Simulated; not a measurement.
## Monolayer T-CdCl2: surface electronic structure

Aim: the bands that angle-resolved photoemission would see on monolayer T-CdCl2, and the vacuum level. Spin–orbit coupling is left out of the bands unless a step names it.

Main program and level: unnamed code; DFT, PBEsol, plane-wave PAW, scalar-relativistic; PAW set soft_1.

### Step 1. Starting point

The cell holds 3 atoms: 2 Cl and 1 Cd. Its edges and angles: a = 3.850 Å, b = 3.850 Å, c = 17.910 Å, α = 90.0°, β = 90.0°, γ = 120.0°. It derives from CdCl2. How the cell was made: sheets cut from a layered crystal; 1 sheet; biaxial strain (%): 0. Regions: L1, 1 atom (1 Cl); L2, 1 atom (1 Cd); L3, 1 atom (1 Cl). Vacuum lies along c.

### Step 2. Relaxing the atoms

Levels and vacuum steps follow bond lengths, so the atoms are relaxed first. A dispersion term is on.

The input, input.yaml:

```yaml
crystal:
  lattice:
    - [3.85, 0.0, 0.0]
    - [-1.925, 3.334197805, 0.0]
    - [0.0, 0.0, 17.91]
  atoms:
    - { symbol: Cl, position: [0.333333333, 0.666666667, 0.581239531] }
    - { symbol: Cd, position: [0.666666667, 0.333333333, 0.5] }
    - { symbol: Cl, position: [0.0, 0.0, 0.418760469] }
kpoints:
  mp_grid: { grid: [6, 6, 1] }
scf:
  occupations: { method: fermi_dirac, width: 0.02 }
  n_extra_bands: 8
hamiltonian:
  xc: pbesol
  pseudopotentials: { kind: paw, paw: { folder: soft_1 }, xc_functional: pbe }
  dispersion: d3bj
output:
  forces: true
  write_potential: true
  volumetric_format: []
relax:
  f_tol: 0.03
  max_steps: 45
```

The run is started by

```sh
$ dft run input.yaml --threads 4 --pin off --max-ram 11264MiB --backend cpu --events-out ev --progress --plain --runs-dir out
```

Numbers of over 12 decimals in the logs are rounded to 6 here.

Output:

```text
scf.n_extra_bands = 8 over 17 filled bands (N_el = 34.0): the run solves 25 bands
Engine: dft, aarch64-unknown-linux-gnu
Pseudopotentials: kind: paw
Pseudopotential: Cl, paw, valence charge 7, recommended cutoff 420 eV (normal), soft_1/Cl.paw
Pseudopotential: Cd, paw, valence charge 20, recommended cutoff 420 eV (normal), soft_1/Cd.paw
Functional definition: PBEsol
  exchange = pbesol_x
  correlation = pbesol_c
Crystal: 3 atoms, lattice volume = 229.905 Å³
Basis set: ecut = 420 eV, 4511 PW (Γ), exchange–correlation on 54×54×240 points (8 copies of the dense FFT grid, shifted against one another)
Bands: 25, of which v1, the nominal top of the filled ones, is band 17 counted from 1 (16 counted from 0)
Symmetry: 12 space group operations
Space group: P-3m1 (ITA 164), of the structure as read, at distance tolerance 6.1e-5 Å
k-points: 7 of 36
Non-local potential: Cl, projectors of the file, l = 0: 2, l = 1: 2, l = 2: 1
Non-local potential: Cd, projectors of the file, l = 0: 3, l = 1: 2, l = 2: 2, l = 3: 1
PAW form: soft (Blöchl's): semilocal exchange-correlation on the pseudo side does not see the compensation charge
PAW frozen core: Cl, regenerated for the run's functional, and the local potential with it (the file was generated under x = pbe(κ = 0.804, μ = 0.219515), c = pbe(β = 0.066725))
PAW frozen core: Cd, regenerated for the run's functional, and the local potential with it (the file was generated under x = pbe(κ = 0.804, μ = 0.219515), c = pbe(β = 0.066725))
PAW one-centre angular grid: Cl, 110 points (default); XC on 64 Gauss nodes
PAW one-centre angular grid: Cd, 590 points (default); XC on 64 Gauss nodes
Initial density: superposition of atomic densities (neutral atoms: chi_scale 0, normalization atom)
Initial wavefunctions: pseudopotential atomic-orbital guess
Functional: x = pbesol(κ = 0.804, μ = 0.123457), c = pbesol(β = 0.046)
SCF iter   1: F=—  HF=-10309.955426 eV  |F-HF|=—  |Δ(HF+E_count)|=         —  Δρ=1.84e-2  dr2=1.82e0  ethr=3.10e-3  ⟨swp⟩=8.7  Hψ=1034  notcnv=0
preconditioner: auto → Resta (q_TF=auto, 1.984 Å⁻¹)  ε∞=1.9  [insulator: Δε(μ)=4.276 eV  Ē_g=13.242 eV  σ=0.020 eV  W_gap=1.00  n_scr=28 (ndim 8)  ℏωp=12.5 eV  f_vac=0.667  D(μ)=0.00/eV (n_scr^D=0)  ε∞_Penn≈1.9  vacuum switching on, ρ_ref=1.3e-2 e/Å³]
SCF iter   2: F=—  HF=-10309.402350 eV  |F-HF|=—  |Δ(HF+E_count)|=   5.53e-1  Δρ=8.74e-3  dr2=1.14e-1  ethr=3.10e-3  ⟨swp⟩=3.6  Hψ=391  notcnv=0  defer=16
SCF iter   3: F=—  HF=-10309.374725 eV  |F-HF|=—  |Δ(HF+E_count)|=   2.76e-2  Δρ=3.66e-3  dr2=2.40e-2  ethr=3.36e-4  ⟨swp⟩=3.0  Hψ=382  notcnv=0  defer=18
SCF iter   4: F=—  HF=-10309.371173 eV  |F-HF|=—  |Δ(HF+E_count)|=   3.55e-3  Δρ=8.59e-4  dr2=9.55e-4  ethr=7.05e-5  ⟨swp⟩=3.4  Hψ=304  notcnv=0  defer=18
SCF iter   5: F=—  HF=-10309.371191 eV  |F-HF|=—  |Δ(HF+E_count)|=   1.74e-5  Δρ=1.42e-4  dr2=2.33e-5  ethr=2.81e-6  ⟨swp⟩=2.0  Hψ=277  notcnv=0  defer=18
SCF iter   6: F=-10309.371208 eV  HF=-10309.371206 eV  |F-HF|=1.27e-6  |Δ(HF+E_count)|=   1.59e-5  Δρ=3.84e-5  dr2=2.16e-6  ethr=6.62e-8  ⟨swp⟩=12.0  Hψ=1452  notcnv=0
SCF 1 converged in 6 iterations: F = -10309.371208 eV  dr2 = 2.16e-6
  greatest PAW one-centre occupation: 1.000 electrons in one spin orbital (limit 2), on the Cd atom at site 1 (counted from 0), in its partial waves of l = 0
relax step   1: F+E_penalty+E_count = -10309.37120776 eV  Δ(F+E_penalty+E_count) = +0.000e0 eV  max|allowed force component| = 2.752e-1 eV/Å  Δτ_max = 0.0000 Å  (6 SCF iters, dr2 threshold 2.25e-5 eV, accepted)
Initial density: handed on by an earlier stage of this run
Initial wavefunctions: those handed on with the density
iter 1 solved again at ethr=2.94e-5 eV; its pass at ethr=3.10e-3 eV (dr2=1.00e-2 eV) is discarded
SCF iter   1: F=—  HF=-10309.378151 eV  |F-HF|=—  |Δ(HF+E_count)|=         —  Δρ=1.64e-3  dr2=1.12e-2  ethr=2.94e-5  ⟨swp⟩=2.7  Hψ=828  notcnv=0  defer=19
preconditioner: auto → Resta (q_TF=auto, 1.984 Å⁻¹)  ε∞=1.8  [insulator: Δε(μ)=4.051 eV  Ē_g=13.782 eV  σ=0.020 eV  W_gap=1.00  n_scr=28 (ndim 8)  ℏωp=12.5 eV  f_vac=0.680  D(μ)=0.00/eV (n_scr^D=0)  ε∞_Penn≈1.8  vacuum switching on, ρ_ref=1.4e-2 e/Å³]
SCF iter   2: F=—  HF=-10309.374971 eV  |F-HF|=—  |Δ(HF+E_count)|=   3.18e-3  Δρ=7.73e-4  dr2=1.02e-3  ethr=2.94e-5  ⟨swp⟩=2.9  Hψ=259  notcnv=0  defer=19
SCF iter   3: F=—  HF=-10309.374783 eV  |F-HF|=—  |Δ(HF+E_count)|=   1.88e-4  Δρ=2.48e-4  dr2=1.29e-4  ethr=2.99e-6  ⟨swp⟩=2.0  Hψ=253  notcnv=0  defer=19
SCF iter   4: F=—  HF=-10309.374770 eV  |F-HF|=—  |Δ(HF+E_count)|=   1.33e-5  Δρ=6.49e-5  dr2=7.72e-6  ethr=3.79e-7  ⟨swp⟩=2.3  Hψ=228  notcnv=0  defer=19
SCF iter   5: F=-10309.374771 eV  HF=-10309.374771 eV  |F-HF|=4.14e-7  |Δ(HF+E_count)|=   1.04e-6  Δρ=2.29e-5  dr2=7.42e-7  ethr=1.39e-8  ⟨swp⟩=12.0  Hψ=1254  notcnv=0
SCF 2 converged in 5 iterations: F = -10309.374771 eV  dr2 = 7.42e-7
relax step   2: F+E_penalty+E_count = -10309.37477113 eV  Δ(F+E_penalty+E_count) = -3.563e-3 eV  max|allowed force component| = 2.458e-1 eV/Å  Δτ_max = 0.0878 Å  (5 SCF iters, dr2 threshold 4.73e-6 eV, accepted)
SCF iter   1: F=—  HF=-10309.385137 eV  |F-HF|=—  |Δ(HF+E_count)|=         —  Δρ=7.10e-4  dr2=2.08e-3  ethr=6.29e-5  ⟨swp⟩=5.4  Hψ=535  notcnv=0  defer=19
preconditioner: auto → Resta (q_TF=auto, 1.984 Å⁻¹)  ε∞=1.8  [insulator: Δε(μ)=3.997 eV  Ē_g=13.670 eV  σ=0.020 eV  W_gap=1.00  n_scr=28 (ndim 8)  ℏωp=12.5 eV  f_vac=0.675  D(μ)=0.00/eV (n_scr^D=0)  ε∞_Penn≈1.8  vacuum switching on, ρ_ref=1.4e-2 e/Å³]
SCF iter   2: F=—  HF=-10309.384549 eV  |F-HF|=—  |Δ(HF+E_count)|=   5.88e-4  Δρ=3.52e-4  dr2=1.99e-4  ethr=6.12e-6  ⟨swp⟩=2.0  Hψ=290  notcnv=0  defer=19
SCF iter   3: F=—  HF=-10309.384493 eV  |F-HF|=—  |Δ(HF+E_count)|=   5.56e-5  Δρ=1.15e-4  dr2=2.73e-5  ethr=5.84e-7  ⟨swp⟩=2.0  Hψ=247  notcnv=0  defer=19
SCF iter   4: F=-10309.384489 eV  HF=-10309.384489 eV  |F-HF|=2.35e-7  |Δ(HF+E_count)|=   4.05e-6  Δρ=2.76e-5  dr2=1.28e-6  ethr=1.11e-8  ⟨swp⟩=12.0  Hψ=1263  notcnv=0
SCF 3 converged in 4 iterations: F = -10309.384489 eV  dr2 = 1.28e-6
relax step   3: F+E_penalty+E_count = -10309.38448902 eV  Δ(F+E_penalty+E_count) = -9.718e-3 eV  max|allowed force component| = 9.721e-3 eV/Å  Δτ_max = 0.0384 Å  (4 SCF iters, dr2 threshold 3.78e-6 eV, accepted)
iter 1 solved again at ethr=3.78e-9 eV; its pass at ethr=3.10e-3 eV (dr2=1.28e-6 eV) is discarded
SCF iter   1: F=—  HF=-10309.384490 eV  |F-HF|=—  |Δ(HF+E_count)|=         —  Δρ=2.76e-5  dr2=1.28e-6  ethr=3.78e-9  ⟨swp⟩=1.0  Hψ=518  notcnv=0  defer=19
preconditioner: auto → Resta (q_TF=auto, 1.984 Å⁻¹)  ε∞=1.8  [insulator: Δε(μ)=3.987 eV  Ē_g=13.690 eV  σ=0.020 eV  W_gap=1.00  n_scr=28 (ndim 8)  ℏωp=12.5 eV  f_vac=0.676  D(μ)=0.00/eV (n_scr^D=0)  ε∞_Penn≈1.8  vacuum switching on, ρ_ref=1.4e-2 e/Å³]
SCF iter   2: F=—  HF=-10309.384489 eV  |F-HF|=—  |Δ(HF+E_count)|=   1.10e-6  Δρ=1.22e-5  dr2=2.32e-7  ethr=3.77e-9  ⟨swp⟩=3.0  Hψ=305  notcnv=0  defer=19
SCF iter   3: F=-10309.384489 eV  HF=-10309.384489 eV  |F-HF|=1.65e-8  |Δ(HF+E_count)|=   1.09e-7  Δρ=4.99e-6  dr2=4.81e-8  ethr=2.94e-10  ⟨swp⟩=9.7  Hψ=1028  notcnv=0
SCF 4 converged in 3 iterations: F = -10309.384489 eV  dr2 = 4.81e-8
relax step   4: F+E_penalty+E_count = -10309.38448939 eV  Δ(F+E_penalty+E_count) = -3.667e-7 eV  max|allowed force component| = 9.750e-3 eV/Å  Δτ_max = 0.0000 Å  (3 SCF iters, accepted)
NSCF: frozen V_eff on 7 k-points
the band table was solved once a step of the walk had ended and its energy, with any forces and stress, was formed, with the checks that follow a solve (1339 applications of the Hamiltonian). They found nothing against the state; the energy, forces and stress were not computed again (output.eigenvalues in the input reference)
WARN: The input density's exchange-correlation potential varies sharply where the density is thin. Do not read a vacuum level from v_tot or v_xc, or from such a field of the output density. On a cell that repeats whose density bears no net charge and no dipole along the vacuum's axis use v_es (v_loc + v_h of the components); under efield.dipole_correction with no amplitude use v_es + v_field, which holds any external [...]
SCF converged after 3 iterations
Free energy (F): -10309.384489 eV
Harris-Foulkes:  -10309.384489 eV  (|F-HF|=1.65e-8)
Internal energy: -10309.384489 eV  (E = F + TS)
E sigma→0 (E₀):  -10309.384489 eV
Fermi energy:    -2.159898 eV
--- Per-component energies (eV) ---
  E_band       = -836.532040
  E_kinetic    = 744.503584
  E_local      = -19673.127214  (includes V_loc(G=0)·N_el)
  E_nonlocal   = 188.607119
  E_hartree    = 9447.498973
  E_xc         = -366.968905
  E_vxc        = -425.996624  (∫ρ·V_xc dr)
  E_paw        = -5314.547859  (= ΣΔE_a)
  E_vpaw       = -565.503292  (= ΣTr[D̂ρ^β])
  E_aug_tail   = 0.000525  (compensation charges beyond the density's cutoff)
  E_ewald      = 4664.537298
  E_disp       = -0.386836  (pairwise vdW)
  E_core_change = 0.498825  (= ΣΔE_core)
  E_smearing   = -0.000000  (= −TS)
  E_closure    = -0.000000  (closes the sum)
  Σ components = -10309.384489   (vs F -10309.384489, Δ=0.00e0)
--- Forces (eV/Å), atoms counted from 1 ---
  atom   1  Cl     0.00000000     0.00000000     0.00975040
  atom   2  Cd     0.00000000    -0.00000000     0.00000000
  atom   3  Cl     0.00000000    -0.00000000    -0.00975040
  max |Σ_I F_I| component: 9.25e-18 eV/Å
--- Band table (eV; the first three rows and the last of 7) ---
  k-point 0: bands = [... 13 lower, -4.7803, -4.7803, -4.1705, -4.1705, -0.1831, 1.9251, 3.5517, 3.6253, ... 4 higher]
  k-point 1: bands = [... 13 lower, -4.9995, -4.7268, -4.6285, -4.1921, 0.4564, 2.6959, 3.6463, 3.9454, ... 4 higher]
  k-point 2: bands = [... 13 lower, -5.4480, -5.2854, -4.4218, -4.2075, 0.8656, 2.8737, 4.6931, 4.7667, ... 4 higher]
  k-point 6: bands = [... 13 lower, -6.2552, -5.9066, -4.4214, -4.4214, 1.2938, 4.4847, 4.4847, 5.4580, ... 4 higher]
--- Relaxed structure (4 steps of the walk, 4 accepted, 0 SCFs on fresh bases) ---
  F+E_penalty+E_count = -10309.38448939 eV   max|allowed force component| = 9.750e-3 eV/Å
  atoms:
    - { symbol: Cl, position: [0.333333, 0.666667, 0.578482] }
    - { symbol: Cd, position: [0.666667, 0.333333, 0.5] }
    - { symbol: Cl, position: [4.747226627090984e-19, 0, 0.421518] }
```

The job ended after 2.7 s (4 threads of Arm Neoverse V2, shared host; peak memory 0.44 GiB; 7.5 s of CPU time).

Relaxation path:

```csv
step,energy less that of the first step (eV),largest force component (eV/Å)
1,0.0000,0.2752
2,-0.0036,0.2458
3,-0.0133,0.0097
4,-0.0133,0.0097
```

Forces are held to the 12 operations that the run works with; a distortion that breaks them can't arise in this run.

The atoms that moved most (Å):

```csv
atom,dx,dy,dz,length
Cl1,0.000,0.000,-0.049,0.049
Cl3,0.000,0.000,0.049,0.049
```

Final coordinates:

```xyz
3
Lattice="3.8500 0.0000 0.0000 -1.9250 3.3342 0.0000 0.0000 0.0000 17.9100" Properties=species:S:1:pos:R:3
Cl    0.0000    2.2228   10.3606
Cd    1.9250    1.1114    8.9550
Cl    0.0000    0.0000    7.5494
```

This step gave:

```
free energy                                                         : -10309.3845 eV
Fermi energy                                                        : -2.160 eV
symmetry operations                                                 : 12
gap on the k-mesh                                                   : 3.987 eV
ionisation potential, upper face                                    : 7.954 eV
upper vacuum level less the lowest empty level (Kohn–Sham affinity) : 3.967 eV
ionisation potential, lower face                                    : 7.954 eV
```

The relaxation ends 4.4 meV an atom lower, with a largest force component of 0.0097 eV/Å.

[end of part 1 of 2]

[Logs are printed without paths, hosts, clocks, repeated set-up lines and the standing remarks that a program may print on its own settings, such as how far it seeks lower states.]

[Hosts, paths, dates, database ids (printed as entryN), source tags and the programs' standing remarks are cut or masked in the printed files.]

[Maps of the electrostatic potential energy from the program leave out the sawtooth potential of an applied field or a dipole correction, so their vacuum need not be flat; work functions include it.]
